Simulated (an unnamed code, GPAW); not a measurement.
# Which magnetic ion is it?

A crystal has the composition M2HgS4, where M is a 3d element. A calculation (PBEsol+U, spin-orbit coupling in second variation, the unnamed code) gives:

- S: 3/2
- g, averaged over the cell's ions: 1.9846 (isotropic)
- moment in its sphere: 2.96 μB

**Question.** Which ion is it, and why?

The crystal is Cr2HgS4, space group Fd-3m. The spin sits on Cr, with 6 S at 2.42 Å round it. With the usual charges of the other elements M must be +3. High-spin ions of that charge with S = 3/2 are d3 and d7, Cr and Ni; the sign of the g shift picks Cr³⁺ d³. Low-spin ions are left aside. The shift is negative: in a shell less than half full the orbital moment opposes the spin.

Cost of the run (unnamed code, SCF and magnetic anisotropy, PBEsol+U, spin-polarised, Cr2HgS4, 14 atoms, k-mesh 3×3×3, cutoff 420 eV): 84 s of wall time on 4 threads of Arm Neoverse V1, shared host.

[Hosts, paths, dates, database ids (printed as entryN), source tags and the programs' standing remarks are cut or masked in the printed files.]
